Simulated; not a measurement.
# Bands by layer and vacuum level of trilayer PdBi2

Aim: the bands that angle-resolved photoemission would see on trilayer PdBi2, and the vacuum level.

Calculated with an electronic-structure code; DFT, PBEsol, plane-wave PAW, default files, scalar-relativistic, in the first sound run; inputs show where later runs differ.

### 1. The structure

Symmetry: I4/mmm, No. 139, tetragonal system. The conventional cell has a = 3.362 Å, b = 3.362 Å, c = 12.983 Å, α = 90.00°, β = 90.00°, γ = 90.00°. Bi has 4 Pd at 2.97 Å nearest. Pd has 8 Bi at 2.97 Å nearest. Farther neighbours are not listed.

As a file:

```cif
data_structure
_symmetry_space_group_name_H-M 'P 1'
_symmetry_Int_Tables_number 1
_cell_length_a 6.9131
_cell_length_b 6.9131
_cell_length_c 6.9131
_cell_angle_alpha 151.854
_cell_angle_beta 151.854
_cell_angle_gamma 40.227
_cell_volume 73.37
loop_
_atom_site_label
_atom_site_type_symbol
_atom_site_fract_x
_atom_site_fract_y
_atom_site_fract_z
_atom_site_occupancy
Bi1 Bi 0.63700 0.63700 0.00000 1
Bi2 Bi 0.36300 0.36300 0.00000 1
Pd3 Pd 0.00000 0.00000 0.00000 1
```

### 2. The crystal that the slab is cut from

The crystal itself, as given and without relaxation, is the reference for what the surface changes.

File input.yaml:

```yaml
crystal:
  lattice:
    - [-1.681, 1.681, 6.4915]
    - [1.681, -1.681, 6.4915]
    - [1.681, 1.681, -6.4915]
  atoms:
    - { symbol: Bi, position: [0.637, 0.637, 0.0] }
    - { symbol: Bi, position: [0.363, 0.363, 0.0] }
    - { symbol: Pd, position: [0.0, 0.0, 0.0] }
kpoints:
  mp_grid: { grid: [10, 10, 10] }
scf:
  occupations: { method: fermi_dirac, width: 0.05 }
  n_extra_bands: 4
hamiltonian:
  xc: pbesol
  pseudopotentials: { kind: paw }
output:
  forces: true
  stress: true
```

The run is started by

```sh
$ dft run input.yaml --threads 4 --pin off --max-ram 14336MiB --backend cpu --events-out ev --progress --plain --runs-dir out
```

Numbers of over 12 decimals in the logs are rounded to 6 here.

Output:

```text
basis.fft_grid_basis auto: the FFT boxes are laid along the combinations [[1, 0, 1], [0, 1, 1], [0, 0, 1]] of the cell's own vectors, 3.362, 3.362 and 6.913 Å long. The dense box has 24×24×48 points. Along the cell's own vectors, as sized, it would have 48×48×48, 4.00 times as many. Of the 16 symmetry operations that the crystal satisfies within crystal.symmetry.tolerance (time reversal apart; of a slab, those that k [...]
scf.n_extra_bands = 4 over 24 filled bands (N_el = 48.0): the run solves 28 bands
Engine: dft, aarch64-unknown-linux-gnu
Pseudopotentials: kind: paw
Pseudopotential: Bi, paw, valence charge 15, recommended cutoff 420 eV (normal), Bi.paw
Pseudopotential: Pd, paw, valence charge 18, recommended cutoff 420 eV (normal), Pd.paw
Functional definition: PBEsol
  exchange = pbesol_x
  correlation = pbesol_c
Crystal: 3 atoms, lattice volume = 73.374 Å³
Basis set: ecut = 420 eV, 1425 PW (Γ), FFT grids on a1+a3, a2+a3, a3, exchange–correlation on 48×48×96 points (8 copies of the dense FFT grid, shifted against one another)
Bands: 28, of which v1, the nominal top of the filled ones, is band 24 counted from 1 (23 counted from 0)
Symmetry: 16 space group operations
Space group: I4/mmm (ITA 139), of the structure as read, at distance tolerance 4.2e-5 Å
k-points: 102 of 1000
Non-local potential: Bi, projectors of the file, l = 0: 2, l = 1: 2, l = 2: 2, l = 3: 2
Non-local potential: Pd, projectors of the file, l = 0: 2, l = 1: 2, l = 2: 2, l = 3: 1
PAW form: soft (Blöchl's): semilocal exchange-correlation on the pseudo side does not see the compensation charge
PAW frozen core: Bi, regenerated for the run's functional, and the local potential with it (the file was generated under x = pbe(κ = 0.804, μ = 0.219515), c = pbe(β = 0.066725))
PAW frozen core: Pd, regenerated for the run's functional, and the local potential with it (the file was generated under x = pbe(κ = 0.804, μ = 0.219515), c = pbe(β = 0.066725))
PAW one-centre angular grid: Bi, 590 points (default); XC on 64 Gauss nodes
PAW one-centre angular grid: Pd, 590 points (default); XC on 64 Gauss nodes
Initial density: superposition of atomic densities (neutral atoms: chi_scale 0, normalization atom), corrected by the library's trained network
Initial wavefunctions: pseudopotential atomic-orbital guess
Functional: x = pbesol(κ = 0.804, μ = 0.123457), c = pbesol(β = 0.046)
SCF iter   1: F=—  HF=-31391.365566 eV  |F-HF|=—  |Δ(HF+E_count)|=         —  Δρ=7.53e-3  dr2=6.21e-2  ethr=1.77e-3  ⟨swp⟩=6.5  Hψ=11452  notcnv=0
preconditioner: auto → Kerker (q_TF=auto, 2.542 Å⁻¹)  [metal: Δε(μ)=0.005 eV  Ē_g=16.440 eV  σ=0.050 eV  W_gap=0.02  n_scr=20 (ndim 8)  ℏωp=27.4 eV  f_vac=0.000  D(μ)=1.52/eV (n_scr^D=10)]
SCF iter   2: F=—  HF=-31391.359305 eV  |F-HF|=—  |Δ(HF+E_count)|=   6.26e-3  Δρ=2.72e-3  dr2=1.02e-2  ethr=1.29e-4  ⟨swp⟩=2.0  Hψ=3969  notcnv=0  defer=4
SCF iter   3: F=—  HF=-31391.358118 eV  |F-HF|=—  |Δ(HF+E_count)|=   1.19e-3  Δρ=6.86e-4  dr2=9.94e-4  ethr=2.13e-5  ⟨swp⟩=1.9  Hψ=3133  notcnv=0  defer=4
SCF iter   4: F=—  HF=-31391.357976 eV  |F-HF|=—  |Δ(HF+E_count)|=   1.41e-4  Δρ=1.45e-4  dr2=5.93e-5  ethr=2.07e-6  ⟨swp⟩=2.0  Hψ=3410  notcnv=0  defer=4
SCF iter   5: F=—  HF=-31391.357953 eV  |F-HF|=—  |Δ(HF+E_count)|=   2.38e-5  Δρ=4.25e-5  dr2=4.44e-6  ethr=1.23e-7  ⟨swp⟩=2.0  Hψ=3713  notcnv=0  defer=4
SCF iter   6: F=—  HF=-31391.357952 eV  |F-HF|=—  |Δ(HF+E_count)|=   5.58e-7  Δρ=1.03e-5  dr2=1.51e-7  ethr=9.24e-9  ⟨swp⟩=2.0  Hψ=3585  notcnv=0  defer=4
SCF iter   7: F=-31391.357952 eV  HF=-31391.357952 eV  |F-HF|=5.36e-9  |Δ(HF+E_count)|=   2.14e-8  Δρ=3.38e-6  dr2=1.24e-8  ethr=2.08e-10  ⟨swp⟩=5.0  Hψ=10959  notcnv=0
SCF 1 converged in 7 iterations: F = -31391.357952 eV  dr2 = 1.24e-8
  greatest PAW one-centre occupation: 0.999 electrons in one spin orbital (limit 2), on the Pd atom at site 2 (counted from 0), in its partial waves of l = 0
SCF converged after 7 iterations
Free energy (F): -31391.357952 eV
Harris-Foulkes:  -31391.357952 eV  (|F-HF|=5.36e-9)
Internal energy: -31391.346032 eV  (E = F + TS)
E sigma→0 (E₀):  -31391.351992 eV
Entropy (-TS):   -0.011920 eV (-3.973 meV/atom)
Fermi energy:    14.257617 eV
--- Per-component energies (eV) ---
  E_band       = -343.097769
  E_kinetic    = 1120.897768
  E_local      = -5471.676403  (includes V_loc(G=0)·N_el)
  E_nonlocal   = 1344.768893
  E_hartree    = 2034.820236
  E_xc         = -469.126826
  E_vxc        = -500.626627  (∫ρ·V_xc dr)
  E_paw        = -24705.155750  (= ΣΔE_a)
  E_vpaw       = -906.101621  (= ΣTr[D̂ρ^β])
  E_aug_tail   = -0.000731  (compensation charges beyond the density's cutoff)
  E_ewald      = -5246.355248
  E_core_change = 0.482029  (= ΣΔE_core)
  E_smearing   = -0.011920  (= −TS)
  E_closure    = -0.000000  (closes the sum)
  Σ components = -31391.357952   (vs F -31391.357952, Δ=0.00e0)
--- Forces (eV/Å), atoms counted from 1 ---
  atom   1  Bi     0.00000000     0.00000000    -0.12082220
  atom   2  Bi     0.00000000     0.00000000     0.12082220
  atom   3  Pd     0.00000000     0.00000000    -0.00000000
  max |Σ_I F_I| component: 3.16e-30 eV/Å
--- Stress (GPa, compression-positive) ---
       -1.067424       0.000000       0.000000
        0.000000      -1.067424       0.000000
        0.000000      -0.000000      -1.751221
  P = ⅓ Tr σ = -1.2954 GPa (-12.954 kbar)
```

Wall time 2.5 s (4 threads of Arm Neoverse V2, shared host); peak memory 0.47 GiB.

The column dr2 measures how far the density is from self-consistency, as an energy; F and HF (Harris–Foulkes) agree once it is small.

Numbers from this step:

```
free energy             : -31391.3580 eV
energy at zero smearing : -31391.3520 eV
smearing term TS        : 0.01192 eV
Fermi energy            : 14.26 eV
symmetry operations     : 16
pressure                : -1.295 GPa
```

The largest force, 0.12 eV/Å, shows that the atoms would still move at this level, mesh and basis.

### 3. Relaxation

System of this step: Bi2Pd. The cell holds 9 atoms: 6 Bi and 3 Pd. Its edges and angles: a = 3.362 Å, b = 3.362 Å, c = 31.540 Å, α = 90.0°, β = 90.0°, γ = 90.0°. It derives from Bi2Pd. How the cell was made: sheets cut from a layered crystal; 3 sheets. Regions: L1, 1 atom (1 Bi); L2, 1 atom (1 Pd); L3, 1 atom (1 Bi); mid, 1 atom (1 Pd); rest, 5 atoms (4 Bi and 1 Pd). Vacuum lies along c.

The cut or typed positions aren't at rest, and spectra shift with geometry, so the relaxation comes first. A dispersion term is on, which sets the spacing of the sheets.

File input.yaml:

```yaml
crystal:
  lattice:
    - [3.362, 0.0, 0.0]
    - [0.0, 3.362, 0.0]
    - [0.0, 0.0, 31.540342]
  atoms:
    - { symbol: Bi, position: [0.0, 0.0, 0.7622093] }
    - { symbol: Pd, position: [0.5, 0.5, 0.705815777] }
    - { symbol: Bi, position: [0.0, 0.0, 0.649422254] }
    - { symbol: Bi, position: [0.5, 0.5, 0.556393523] }
    - { symbol: Pd, position: [0.0, 0.0, 0.5] }
    - { symbol: Bi, position: [0.5, 0.5, 0.443606477] }
    - { symbol: Bi, position: [0.0, 0.0, 0.350577746] }
    - { symbol: Pd, position: [0.5, 0.5, 0.294184223] }
    - { symbol: Bi, position: [0.0, 0.0, 0.2377907] }
kpoints:
  mp_grid: { grid: [10, 10, 1] }
scf:
  occupations: { method: fermi_dirac, width: 0.05 }
  n_extra_bands: 9
hamiltonian:
  xc: pbesol
  pseudopotentials: { kind: paw }
  dispersion: d3bj
output:
  forces: true
  write_potential: true
  volumetric_format: []
relax:
  f_tol: 0.03
  max_steps: 45
  cell: { fix: [c, alpha, beta] }
```

Output:

```text
[...]
Crystal: 9 atoms, lattice volume = 356.502 Å³
Basis set: ecut = 420 eV, 7009 PW (Γ), exchange–correlation on 48×48×432 points (8 copies of the dense FFT grid, shifted against one another)
Bands: 81, of which v1, the nominal top of the filled ones, is band 72 counted from 1 (71 counted from 0)
Symmetry: 16 space group operations
[...]
k-points: 21 of 100
[...]
SCF iter   1: F=—  HF=-94178.082643 eV  |F-HF|=—  |Δ(HF+E_count)|=         —  Δρ=5.63e-3  dr2=2.48e-1  ethr=1.77e-3  ⟨swp⟩=8.8  Hψ=7332  notcnv=0  defer=1
[...]
SCF iter   7: F=-94178.052192 eV  HF=-94178.052192 eV  |F-HF|=2.23e-7  |Δ(HF+E_count)|=   8.47e-8  Δρ=3.45e-6  dr2=3.64e-8  ethr=6.94e-11  ⟨swp⟩=12.0  Hψ=15602  notcnv=0
SCF 1 converged in 7 iterations: F = -94178.052192 eV  dr2 = 3.64e-8
[...]
relax step   1: F+E_penalty+E_count = -94178.05219188 eV  Δ(F+E_penalty+E_count) = +0.000e0 eV  max|allowed force component| = 4.104e-1 eV/Å  Δτ_max = 0.0000 Å  P = -3.243 GPa  Ω = 356.502 Å³  fix = [c, alpha, beta]  reactions: c -2.862 GPa  (7 SCF iters, dr2 threshold 1.00e-7 eV, accepted)
Crystal: 9 atoms, lattice volume = 325.059 Å³
Basis set: ecut = 420 eV, 6369 PW (Γ), exchange–correlation on 48×48×432 points (8 copies of the dense FFT grid, shifted against one another)
[...]
iter 1 solved again at ethr=6.22e-4 eV; its pass at ethr=3.10e-3 eV (dr2=8.95e-1 eV) is discarded
[...]
SCF iter   7: F=-94178.172012 eV  HF=-94178.172011 eV  |F-HF|=2.58e-7  |Δ(HF+E_count)|=   6.51e-7  Δρ=1.05e-5  dr2=7.70e-7  ethr=6.25e-10  ⟨swp⟩=11.8  Hψ=17011  notcnv=0
SCF 2 converged in 7 iterations: F = -94178.172012 eV  dr2 = 7.70e-7
relax step   2: F+E_penalty+E_count = -94178.17201165 eV  Δ(F+E_penalty+E_count) = -1.198e-1 eV  max|allowed force component| = 5.092e-1 eV/Å  Δτ_max = 0.1930 Å  P = +2.939 GPa  Ω = 325.059 Å³  energy of the carried Pulay correction = +4.367e-3 eV  fix = [c, alpha, beta]  reactions: c +2.283 GPa  (7 SCF iters, dr2 threshold 9.00e-7 eV, accepted)
Crystal: 9 atoms, lattice volume = 340.342 Å³
Basis set: ecut = 420 eV, 6737 PW (Γ), exchange–correlation on 48×48×432 points (8 copies of the dense FFT grid, shifted against one another)
[...]
SCF iter   7: F=-94178.315293 eV  HF=-94178.315293 eV  |F-HF|=1.90e-7  |Δ(HF+E_count)|=   3.06e-8  Δρ=3.36e-6  dr2=6.59e-8  ethr=6.25e-10  ⟨swp⟩=12.3  Hψ=15288  notcnv=0
SCF 3 converged in 7 iterations: F = -94178.315293 eV  dr2 = 6.59e-8
relax step   3: F+E_penalty+E_count = -94178.31529274 eV  Δ(F+E_penalty+E_count) = -1.433e-1 eV  max|allowed force component| = 3.566e-2 eV/Å  Δτ_max = 0.0539 Å  P = -0.391 GPa  Ω = 340.342 Å³  energy of the carried Pulay correction = +2.195e-3 eV  fix = [c, alpha, beta]  reactions: c -0.419 GPa  (7 SCF iters, dr2 threshold 9.00e-7 eV, accepted)
[...]
relax step   4: F+E_penalty+E_count = -94178.31955320 eV  Δ(F+E_penalty+E_count) = -4.260e-3 eV  max|allowed force component| = 8.754e-3 eV/Å  Δτ_max = 0.0349 Å  P = -0.030 GPa  Ω = 338.933 Å³  energy of the carried Pulay correction = +2.392e-3 eV  fix = [c, alpha, beta]  reactions: c -0.062 GPa  (6 SCF iters, dr2 threshold 3.55e-7 eV, accepted)
[...]
SCF iter   7: F=-94178.316826 eV  HF=-94178.316826 eV  |F-HF|=5.82e-11  |Δ(HF+E_count)|=  3.64e-10  Δρ=5.10e-8  dr2=3.12e-11  ethr=1.00e-12  ⟨swp⟩=10.4  Hψ=11216  notcnv=0
SCF 5 converged in 7 iterations: F = -94178.316826 eV  dr2 = 3.12e-11
relax step   5: F+E_penalty+E_count = -94178.31682576 eV  Δ(F+E_penalty+E_count) = +2.727e-3 eV  max|allowed force component| = 9.033e-3 eV/Å  Δτ_max = 0.0000 Å  P = -0.025 GPa  Ω = 338.933 Å³  fix = [c, alpha, beta]  reactions: c -0.057 GPa  stress off target by 9.79e-3 GPa on what of the cell is left free  SCF on the basis re-selected at this cell (its energy is not comparable with the rows above)  (7 SCF iters)
basis re-selected at this cell: Δ(F+E_penalty+E_count) = +2.727e-3 eV, ΔP = +0.005 GPa vs the last step (what re-selecting the basis moved, of the pressure what is left beyond the Pulay correction that the steps carried, after the strain that the cell walked since its last selection, with what the two solves' SCF thresholds leave and, on support functions, any second-order correction that the steps lacked; it is no m [...]
WARN: The output density's exchange-correlation potential varies sharply where the density is thin. Do not read a vacuum level from v_tot or v_xc, or from such a field of the output density. On a cell that repeats whose density bears no net charge and no dipole along the vacuum's axis use v_es (v_loc + v_h of the components); under efield.dipole_correction with no amplitude use v_es + v_field, which holds any externa [...]
SCF converged after 7 iterations
Free energy (F): -94178.316826 eV
[...]
Internal energy: -94178.278206 eV  (E = F + TS)
E sigma→0 (E₀):  -94178.297516 eV
Entropy (-TS):   -0.038620 eV (-4.291 meV/atom)
Fermi energy:    7.977417 eV
[...]
--- Forces (eV/Å), atoms counted from 1 ---
  atom   1  Bi    -0.00000000     0.00000000    -0.00523370
  atom   2  Pd     0.00000000    -0.00000000     0.00760641
  atom   3  Bi    -0.00000000     0.00000000    -0.00903306
  atom   4  Bi    -0.00000000     0.00000000    -0.00026825
  atom   5  Pd    -0.00000000    -0.00000000     0.00000000
  atom   6  Bi     0.00000000    -0.00000000     0.00026825
  atom   7  Bi     0.00000000    -0.00000000     0.00903306
  atom   8  Pd    -0.00000000     0.00000000    -0.00760641
  atom   9  Bi     0.00000000    -0.00000000     0.00523370
  max |Σ_I F_I| component: 1.01e-28 eV/Å
--- Stress (GPa, compression-positive) ---
       -0.009786      -0.000000      -0.000000
       -0.000000      -0.009786       0.000000
       -0.000000       0.000000      -0.056862
  P = ⅓ Tr σ = -0.0255 GPa (-0.255 kbar)
--- Band table (eV; the first three rows and the last of 21) ---
  k-point 0: bands = [... 68 lower, 8.8581, 9.6875, 9.6875, 10.1065, 10.1065, 10.6336, 10.6336, 11.1245, ... 5 higher]
  k-point 1: bands = [... 68 lower, 8.1695, 8.9902, 9.2780, 9.5770, 9.9184, 10.2369, 10.3238, 10.6979, ... 5 higher]
  k-point 2: bands = [... 68 lower, 6.7268, 7.4124, 7.7858, 8.2495, 8.9560, 8.9997, 10.2503, 10.5467, ... 5 higher]
  k-point 20: bands = [... 68 lower, 6.0086, 6.9985, 6.9985, 7.6459, 7.6459, 8.2077, 8.2077, 8.8480, ... 5 higher]
--- Relaxed structure (4 steps of the walk, 4 accepted, 1 SCFs on fresh bases) ---
  F+E_penalty+E_count = -94178.31682576 eV   max|allowed force component| = 9.033e-3 eV/Å   (the final SCF, on the basis selected at the relaxed cell)
  cell:  # Å, volume = 338.9327 Å³
    - [3.278110, 0, 0]
    - [0, 3.278110, 0]
    - [0, 0, 31.540342]
  atoms:
    - { symbol: Bi, position: [0, 0, 0.756876] }
    - { symbol: Pd, position: [0.5, 0.5, 0.700436] }
    - { symbol: Bi, position: [0, 0, 0.644161] }
    - { symbol: Bi, position: [0.5, 0.5, 0.556614] }
    - { symbol: Pd, position: [0, 0, 0.500000] }
    - { symbol: Bi, position: [0.5, 0.5, 0.443386] }
    - { symbol: Bi, position: [0, 0, 0.355839] }
    - { symbol: Pd, position: [0.5, 0.5, 0.299564] }
    - { symbol: Bi, position: [0, 0, 0.243124] }
```

Run time: 52 s. Hardware: 4 threads; peak memory 1.2 GiB.

Step by step:

| step | energy less that of the first step (eV) | largest force component (eV/Å) | pressure (GPa) | volume (Å³) |
| --- | --- | --- | --- | --- |
| 1 | 0.0000 | 0.4104 | -3.24 | 356.50 |
| 2 | -0.1198 | 0.5092 | 2.94 | 325.06 |
| 3 | -0.2631 | 0.0357 | -0.39 | 340.34 |
| 4 | -0.2674 | 0.0088 | -0.03 | 338.93 |
| 5* | -0.2646 | 0.0090 | -0.03 | 338.93 |

Relaxation steps marked * repeat the geometry before them on a plane-wave basis chosen anew for their cell, so energy and pressure can jump there.

Forces are held to the 16 operations that the run works with; a distortion that breaks them can't arise in this run.

```
cell as run  before  after  change
      a (Å)   3.362  3.278  -2.5 %
      b (Å)   3.362  3.278  -2.5 %
```

The atoms that moved most (Å, along periodic axes as changes of fractional coordinates times the final cell, across vacuum about the mean position):

```
atom     dx     dy      dz  length
 Pd8  0.000  0.000   0.170   0.170
 Pd2  0.000  0.000  -0.170   0.170
 Bi9  0.000  0.000   0.168   0.168
 Bi1  0.000  0.000  -0.168   0.168
 Bi7  0.000  0.000   0.166   0.166
 Bi3  0.000  0.000  -0.166   0.166
 Bi4  0.000  0.000   0.007   0.007
 Bi6  0.000  0.000  -0.007   0.007
```

Numbers from this step:

```yaml
free_energy: -94178.3168 eV
energy_at_zero_smearing: -94178.2975 eV
smearing_term_ts: 0.03862 eV
fermi_energy: 7.977 eV
pressure: -0.02548 GPa
work_function_upper_face: 3.813 eV
work_function_lower_face: 3.813 eV
```

The relaxation ends with a largest force component of 0.0090 eV/Å.

[end of part 1 of 4]

[Logs are printed without paths, hosts, clocks, repeated set-up lines and the standing remarks that a program may print on its own settings, such as how far it seeks lower states.]

[Hosts, paths, dates, database ids (printed as entryN), source tags and the programs' standing remarks are cut or masked in the printed files.]

[Maps of the electrostatic potential energy from the program leave out the sawtooth potential of an applied field or a dipole correction, so their vacuum need not be flat; work functions include it.]
